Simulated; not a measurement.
# NbC (Niobocarbide, Fm-3m) under biaxial strain in the (111) plane, part 3 of 3

Aim: how do the optical modes of NbC (Niobocarbide, Fm-3m) shift and split under this strain?

DFT PBEsol, scalar-relativistic, plane waves, PAW; PAW set soft_1.

So far, highest optical mode at the zone centre (no LO-TO term) (cm⁻¹): step 4 (modes at rest) 545; step 6 (strain 4 %) 494.

## Step 8: Modes of this member: biaxial strain of -4 % in the (111) plane

The zone-centre modes follow for biaxial strain of -4 % in the (111) plane.

input.yaml reads:

```yaml
crystal:
  lattice:
    - [0.103767594, 2.2396542019, 2.2396542019]
    - [2.2396542019, 0.103767594, 2.2396542019]
    - [2.2396542019, 2.2396542019, 0.103767594]
  atoms:
    - { symbol: C, position: [0.5, 0.5, 0.5] }
    - { symbol: Nb, position: [0.0, 0.0, 0.0] }
kpoints:
  mp_grid: { grid: [16, 16, 16] }
hamiltonian:
  xc: pbesol
  pseudopotentials: { kind: paw, paw: { folder: soft_1 }, xc_functional: pbe }
scf:
  occupations: { method: methfessel_paxton, width: 0.2 }
output:
  eigenvalues: true
phonons:
  method: dfpt
```

Launch:

```sh
dft run input.yaml --threads 4 --pin off --max-ram 10240MiB --backend cpu --events-out ev --progress --plain --runs-dir out
```

Numbers of over 12 decimals in the logs are rounded to 6 here.

Log:

```text
[...]
Crystal: 2 atoms, lattice volume = 20.908 Å³
Basis set: ecut = 420 eV, 399 PW (Γ), exchange–correlation on 48×48×48 points (8 copies of the dense FFT grid, shifted against one another)
Bands: 13, of which v1, the nominal top of the filled ones, is band 9 counted from 1 (8 counted from 0)
Symmetry: 12 space group operations
k-points: 1098 of 4096 (irreducible under 2 space group operations, time reversal used)
[...]
k-point 2: bands = [... 5 lower, 17.2644, 17.4194, 17.9719, 18.8885, 19.4474, 20.5883, 22.9467, 23.0347, ... 4 higher]
  k-point 1097: bands = [... 5 lower, 12.1641, 15.1007, 15.1007, 22.1849, 22.1849, 23.5552, 26.4126, 29.3119, ... 4 higher]
[...]
ASR residual: 8.223e-5 → 0.000e0 eV/Å²; symmetrization residual: 5.266e-7 eV/Å²
  ASR residual per site (eV/Å²): 4.48e-6 8.22e-5
  Γ frequencies (cm⁻¹): 0.00 0.00 0.00 591.50 594.65 594.65
[...]
[key lines of the parts left out:]
SCF converged after 9 iterations
Free energy (F): -4743.269113 eV
Fermi energy:    20.090331 eV
```

It took 21 s on 4 threads of Arm Neoverse V2, shared host; peak memory 1.1 GiB.

This step gave:

| Property | Result |
| --- | --- |
| sum-rule residual before enforcement | 8.22e-5 eV/Å² |
| highest optical mode at the zone centre (no LO-TO term) | 594.6 cm⁻¹ |
| lowest optical zone-centre mode | 591.5 cm⁻¹ |

Patterns of degenerate modes are one choice out of their space. Modes at Γ, with each element's share of the kinetic energy:

```csv
mode,frequency (cm⁻¹),symmetry,C %,Nb %
1,0.0,acoustic,11,89
2,0.0,acoustic,11,89
3,0.0,acoustic,11,89
4,591.5,A2u,89,11
5,594.6,Eu,89,11
6,594.6,Eu,89,11
```

The lowest optical mode is real, 592 cm⁻¹, and the highest lies at 594.6 cm⁻¹.

Between step 4 and this run (strain -4 %) the value for the highest optical mode at the zone centre (no LO-TO term) moves from 545 cm⁻¹ to 595 cm⁻¹ (+9 %).

## Step 9: All members side by side

The members are set side by side, also those not shown above.

Stress is positive in compression; energies are extrapolated to zero smearing, and E0 is that at rest; the edges not held and the atoms are relaxed in each cell; all runs use 16×16×16 k points and Methfessel-Paxton smearing of 0.2 eV. State of the crystal along the series:

```
strain (%)  in-plane stress (GPa)  free strain along [111] (%)  E - E0 (meV/atom)
        -4                  28.21                        2.996              73.91
        -3                  20.52                        2.211              40.69
        -2                  13.21                        1.462              17.69
        -1                  6.375                       0.7265              4.327
         0               0.007286                            0                  0
         1                 -5.925                      -0.7155              4.124
         2                 -11.45                       -1.422              16.15
         3                 -16.61                       -2.115               35.6
         4                  -21.4                       -2.799              62.05
```

Optical modes are counted from below at rest and tracked from member to member by their patterns, and modes that stay within 0.3 cm⁻¹ of each other stand once; labels, where given, are those at rest; the edges not held and the atoms are relaxed in each cell; all runs use 16×16×16 k points and Methfessel-Paxton smearing of 0.2 eV. Optical modes along the series:

```
strain (%)  optical mode 1 T1u, doublet (cm⁻¹)  optical mode 2 T1u, singlet (cm⁻¹)
        -4                               594.6                               591.5
        -3                               584.2                               579.2
        -2                               572.2                               568.2
        -1                               559.1                                 557
         0                               545.1                               545.1
         1                               530.2                               532.6
         2                               514.1                               519.5
         3                                 497                               506.3
         4                               479.4                               493.8
```

Value and slope at zero strain of a cubic (a lower polynomial where under five rows exist) through the rows within 2 % of rest. Slopes at rest:

```csv
mode,frequency (cm⁻¹),shift per percent of strain (cm⁻¹),shift per GPa of compressive stress (cm⁻¹)
"optical mode 1 T1u, doublet",545.1,-14.4,2.34
"optical mode 2 T1u, singlet",545.1,-12.21,1.99
```

## Step 10: Outcome

| Item | Value |
| --- | --- |
| members | 9 |
| highest optical mode at the zone centre (no LO-TO term), at rest | 545.1 cm⁻¹ |
| biaxial modulus in the (111) plane | 614 GPa |
| optical mode 1 T1u, doublet, shift per percent | -14.40 cm⁻¹ |
| optical mode 2 T1u, singlet, shift per percent | -12.21 cm⁻¹ |

In words: The stress changes by 6.14 GPa for each percent, a biaxial modulus of 614 GPa in the (111) plane. For each percent the free edge responds with -0.72 %. The strain lowers the symmetry: the level at 545.1 cm⁻¹ splits, into 594.6 and 591.5 cm⁻¹ at -4 %. The fastest shift in the table of slopes is -14.4 cm⁻¹ for each percent (optical mode 1 T1u, doublet), or 2.3 cm⁻¹ for each GPa of compressive stress. For small strain, the measured shift of a line that Raman or infrared light can see, divided by its slope, estimates the stress, if the state of stress is of this kind. These are harmonic frequencies at zero temperature: anharmonic shifts, linewidths and thermal expansion are left out. With no gap, or one that is small against the smearing, the frequencies hang on the k mesh and the smearing, most of all near Kohn anomalies. The runs are without spin polarisation, although the cell has an odd electron count. The PAW files were made for PBE; the program adapts parts of them to the functional of the run, but their partial waves stay those of PBE, an approximation that was not tested in this session. Only the zone centre was solved, so an instability at another wavevector cannot show here.

[Logs are printed without paths, hosts, clocks, repeated set-up lines and the standing remarks that a program may print on its own settings, such as how far it seeks lower states.]

[Hosts, paths, dates, database ids (printed as entryN), source tags and the programs' standing remarks are cut or masked in the printed files.]
